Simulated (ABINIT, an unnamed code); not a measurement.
# MgH2O2 (C2): bands and cutoff in G0W0 with ABINIT, part 2 of 2

Wanted: a converged G0W0 gap of MgH2O2 (C2), or an estimate of the limit.

ABINIT 10.8.3; LDA and many-body steps on it, plane waves. Known limits of the many-body steps: not at the basis limit; coarse k mesh.

So far. Step 3 (Screening, 4×4×2 mesh, 27 bands, screening to 76.2 eV): Local fields lower ε∞ by 5 %. On a Γ-centred mesh this coarse the value itself is usually too large, while a short band sum pulls it down. Step 4 (27 bands, 76.2 eV): The gap on the mesh goes from 3.97 eV to 7.00 eV, a correction of +3.03 eV.

### 6. 63 bands, 141.5 eV

This step: G0W0 on LDA, plane waves, norm-conserving pseudopotentials.

run.abi reads:

```
acell 3*1.0 Angstrom
rprim 
  2.757685000000 -1.585117000000 0.000000000000
  2.757685000000 1.585117000000 0.000000000000
  -0.421957000000 0.000000000000 4.872083000000
ntypat 3
znucl 12 1 8
natom 5
typat 1 2 2 3 3
xred 
  0.969525000000 0.030475000000 -0.000000000000
  0.192992000000 0.412424000000 0.592471000000
  0.587576000000 0.807008000000 0.407529000000
  0.283862000000 0.341340000000 0.784642000000
  0.658660000000 0.716138000000 0.215358000000
pp_dirpath "pseudos"
pseudos "Mg.upf, H.upf, O.upf"
ecut 38
ngkpt 4 4 2
nshiftk 1
shiftk 0 0 0
kptopt 1
chksymbreak 0
istwfk *1
occopt 1
irdwfk 1
optdriver 4
nband 63
gwcalctyp 0
ecutsigx 38
symsigma 1
nkptgw 1
kptgw 
  0.0000000000 0.0000000000 0.0000000000
bdgw 
  11 14
ecuteps 5.2
irdscr 1
ppmodel 1
indata_prefix "in"
outdata_prefix "out"
tmpdata_prefix "tmp"
```

On the command line:

```
> OMP_NUM_THREADS=1 mpirun -n 4 abinit run.abi > log
```

The program printed:

```text
.Version 10.8.3 of ABINIT. v10.8.2 released Aug 2026.

 Symmetries : space group C2 (#  5); Bravais mC (1-face-center monocl.)
[... echo of the input left out ...]
== DATASET  1 ==================================================================
-   mpi_nproc: 4, omp_nthreads: 1 (-1 if OMP is not activated)

--- !DatasetInfo
iteration_state: {dtset: 1, }
dimensions: {natom: 5, nkpt: 14, mband: 63, nsppol: 1, nspinor: 1, nspden: 1, mpw: 3246, }
cutoff_energies: {ecut:  38.0, pawecutdg:  -1.0, }
electrons: {nelect:   2.40000000E+01, charge:   0.00000000E+00, occopt:   1.00000000E+00, tsmear:   1.00000000E-02, }

 SIGMA: Calculation of the GW corrections

 Based on a program developped by R.W. Godby, V. Olevano, G. Onida, and L. Reining.
 Incorporated in ABINIT by V. Olevano, G.-M. Rignanese, and M. Torrent.
.Using double precision arithmetic ; gwpc =  8

[... cell and pseudopotentials left out ...]
--------------------------------------------------------------------------------

 ==== K-mesh for the wavefunctions ====
 Number of points in the irreducible wedge :    14
[... list of points left out ...]
 Together with  2 symmetry operations and time-reversal symmetry
 yields    32 points in the full Brillouin Zone.

 ==== Q-mesh for screening function ====
 Number of points in the irreducible wedge :    14
[... list of points left out ...]
 Together with  2 symmetry operations and time-reversal symmetry
 yields    32 points in the full Brillouin Zone.

 vcoul_init : cutoff-mode = AUXILIARY_FUNCTION
 q-points for optical limit:   1
     1)      0.000010    0.000020    0.000030
 setmesh: FFT mesh size selected  =    36x   36x   54
          total number of points  =        69984

 Number of electrons calculated from density =   24.0000; Expected =   24.0000
[...]
number of k-points in IBZ                          14
 number of q-points in IBZ                          14
 number of symmetry operations                       2
 number of k-points in BZ                           32
 number of q-points in BZ                           32
 number of frequencies for dSigma/dE                 9
 frequency step for dSigma/dE [eV]                0.25
 number of omega for Sigma on real axis              0
 max omega for Sigma on real axis  [eV]           0.00
 zcut for avoiding poles [eV]                     0.10

 EPSILON^-1 parameters (SCR file):
 dimension of the eps^-1 matrix on file            157
 dimension of the eps^-1 matrix used               157
 number of plane-waves for wavefunctions          3215
 number of bands                                    63
 number of q-points in IBZ                          14
 number of frequencies                               2
 number of real frequencies                          1
 number of imag frequencies                          1

 matrix elements of self-energy operator (all in [eV])

 Perturbative Calculation

--- !SelfEnergy_ee
iteration_state: {dtset: 1, }
kpoint     : [   0.000,    0.000,    0.000, ]
spin       : 1
KS_gap     :    3.968
QP_gap     :    6.881
Delta_QP_KS:    2.913
data: !SigmaeeData |
     Band     E0 <VxcDFT>   SigX SigC(E0)      Z dSigC/dE  Sig(E)    E-E0       E
       11   0.244 -19.618 -25.623   4.344   0.805  -0.242 -20.955  -1.337  -1.092
       12   0.279 -19.664 -25.588   4.301   0.805  -0.243 -20.970  -1.306  -1.027
       13   4.247 -11.595  -6.750  -2.981   0.862  -0.160  -9.988   1.607   5.854
       14   8.714  -9.711  -4.378  -3.333   0.871  -0.148  -7.969   1.742  10.456

== END DATASET(S) ==============================================================
================================================================================

 -outvars: echo values of variables after computation  --------
           etotal      0.0000000000E+00
            nband          63
             nkpt          14
          spgroup           5
 [... the other variables as echoed above ...]

 Calculation completed.
```

This step gave:

* G0W0 gap on the points computed: 6.881 eV
* starting gap on the mesh: 3.968 eV
* k of the valence top: 0, 0, 0
* k of the conduction bottom: 0, 0, 0
* Z at the valence top: 0.805
* Z at the conduction bottom: 0.862
* least direct G0W0 gap on the computed points: 6.881 eV

Against G0W0 in ABINIT (4×4×2 mesh, 27 bands, screening to 76.2 eV, Godby-Needs plasmon pole), the gap moves by −0.117 eV.

### 7. Screening, 4×4×2 mesh, 139 bands, screening to 217.7 eV

This step: RPA screening on LDA, plane waves, norm-conserving pseudopotentials.

Edit run.abi of step 6 so:

```diff
@@ -26,15 +26,8 @@
 irdwfk 1
-optdriver 4
-nband 63
-gwcalctyp 0
-ecutsigx 38
-symsigma 1
-nkptgw 1
-kptgw 
-  0.0000000000 0.0000000000 0.0000000000
-bdgw 
-  11 14
-ecuteps 5.2
-irdscr 1
-ppmodel 1
+optdriver 3
+nband 139
+ecuteps 8
+inclvkb 2
+awtr 1
+symchi 1
 indata_prefix "in"
```

The program printed:

```text
.Version 10.8.3 of ABINIT. v10.8.2 released Aug 2026.

 Symmetries : space group C2 (#  5); Bravais mC (1-face-center monocl.)
[... echo of the input left out ...]
== DATASET  1 ==================================================================
-   mpi_nproc: 4, omp_nthreads: 1 (-1 if OMP is not activated)

--- !DatasetInfo
iteration_state: {dtset: 1, }
dimensions: {natom: 5, nkpt: 14, mband: 139, nsppol: 1, nspinor: 1, nspden: 1, mpw: 3246, }
cutoff_energies: {ecut:  38.0, pawecutdg:  -1.0, }
[...]
--------------------------------------------------------------------------------
[... chi0 elements left out ...]
 For q-point:  0.000010 0.000020 0.000030
  dielectric constant =   2.5953
  dielectric constant without local fields =   2.8322

  Average fulfillment of the sum rule on Im[epsilon] for q-point    1 :     70.42  [%]
[... wings left out ...]
  q-point number  2        q = ( 0.250000, 0.000000, 0.000000) [r.l.u.]
--------------------------------------------------------------------------------
[... chi0 elements left out ...]
  Average fulfillment of the sum rule on Im[epsilon] for q-point    2 :     77.05  [%]

 [... 12 further q-points ...]
```

This step gave:

```
ε∞ with local fields, on this mesh, along the program's q direction : 2.595
the same without local fields                                       : 2.832
plasma frequency                                                    : 27.87 eV
plane waves in the screening matrix                                 : 303
```

### 8. 139 bands, 217.7 eV

This step: G0W0 on LDA, plane waves, norm-conserving pseudopotentials.

Edit run.abi of step 7 so:

```diff
@@ -26,8 +26,15 @@
 irdwfk 1
-optdriver 3
+optdriver 4
 nband 139
+gwcalctyp 0
+ecutsigx 38
+symsigma 1
+nkptgw 1
+kptgw 
+  0.0000000000 0.0000000000 0.0000000000
+bdgw 
+  11 14
 ecuteps 8
-inclvkb 2
-awtr 1
-symchi 1
+irdscr 1
+ppmodel 1
 indata_prefix "in"
```

The program printed:

```text
.Version 10.8.3 of ABINIT. v10.8.2 released Aug 2026.

 Symmetries : space group C2 (#  5); Bravais mC (1-face-center monocl.)
[... echo of the input left out ...]
== DATASET  1 ==================================================================
-   mpi_nproc: 4, omp_nthreads: 1 (-1 if OMP is not activated)

--- !DatasetInfo
iteration_state: {dtset: 1, }
dimensions: {natom: 5, nkpt: 14, mband: 139, nsppol: 1, nspinor: 1, nspden: 1, mpw: 3246, }
cutoff_energies: {ecut:  38.0, pawecutdg:  -1.0, }
[...]
12   0.279 -19.664 -25.588   3.941   0.801  -0.248 -21.253  -1.589  -1.310
       13   4.247 -11.595  -6.750  -3.124   0.860  -0.163 -10.115   1.480   5.727
       14   8.714  -9.711  -4.378  -3.513   0.871  -0.148  -8.126   1.585  10.299

== END DATASET(S) ==============================================================
================================================================================

 -outvars: echo values of variables after computation  --------
           etotal      0.0000000000E+00
            nband         139
             nkpt          14
          spgroup           5
 [... the other variables as echoed above ...]

 Calculation completed.
```

Numbers from this step:

| Item | Value |
| --- | --- |
| G0W0 gap on the points computed | 7.037 eV |
| starting gap on the mesh | 3.968 eV |
| k of the valence top | 0, 0, 0 |
| k of the conduction bottom | 0, 0, 0 |
| least direct G0W0 gap on the computed points | 7.037 eV |

Against G0W0 in ABINIT (4×4×2 mesh, 63 bands, screening to 141.5 eV, Godby-Needs plasmon pole), the gap moves by +0.156 eV.

### 9. Side by side

```tsv
run	mesh	bands	screening cutoff (eV)	DFT gap (eV)	gap on the mesh (eV)	direct (eV)	ε∞ used
27 bands, 76.2 eV	4×4×2	27	76.2	3.968	6.998	6.998	2.59
63 bands, 141.5 eV	4×4×2	63	141.5	3.968	6.881	6.881	2.60
139 bands, 217.7 eV	4×4×2	139	217.7	3.968	7.037	7.037	2.60
```

### 10. Outcome

| Item | Value |
| --- | --- |
| 27 bands, 76.2 eV | 6.998 eV |
| 63 bands, 141.5 eV | 6.881 eV |
| 139 bands, 217.7 eV | 7.037 eV |
| known limits | not at the basis limit; coarse k mesh |

What this shows: From the first rung to the last the gap moves by +0.04 eV. The gap turns back along the series, so no limit is drawn from it. In the G0W0 runs levels were corrected at 1 k point alone, so a gap called «on the mesh» is the least over those, and an edge elsewhere would be missed. The 4×4×2 mesh is coarse for this cell, which bears on the long-range parts of exchange and screening.

[Paths, hosts, dates, memory and timing lines, banners, echoed tables and standing remarks are left out of the program output.]

[Logs are printed without paths, hosts, clocks, repeated set-up lines and the standing remarks that a program may print on its own settings, such as how far it seeks lower states.]

[Runs of the session that timed out or met a known fault of the program may be left out.]

[Hosts, paths, dates, database ids (printed as entryN), source tags and the programs' standing remarks are cut or masked in the printed files.]

[G0W0 gaps are taken among the corrected bands and points alone; a level outside them can change the order at an edge.]

[Where the unnamed code stands beside ABINIT at settings called matched, ABINIT's density can come from a denser mesh and the files from another edition; pairs whose starting gaps differed by over 0.03 eV were left out, so agreement reads better than it is.]
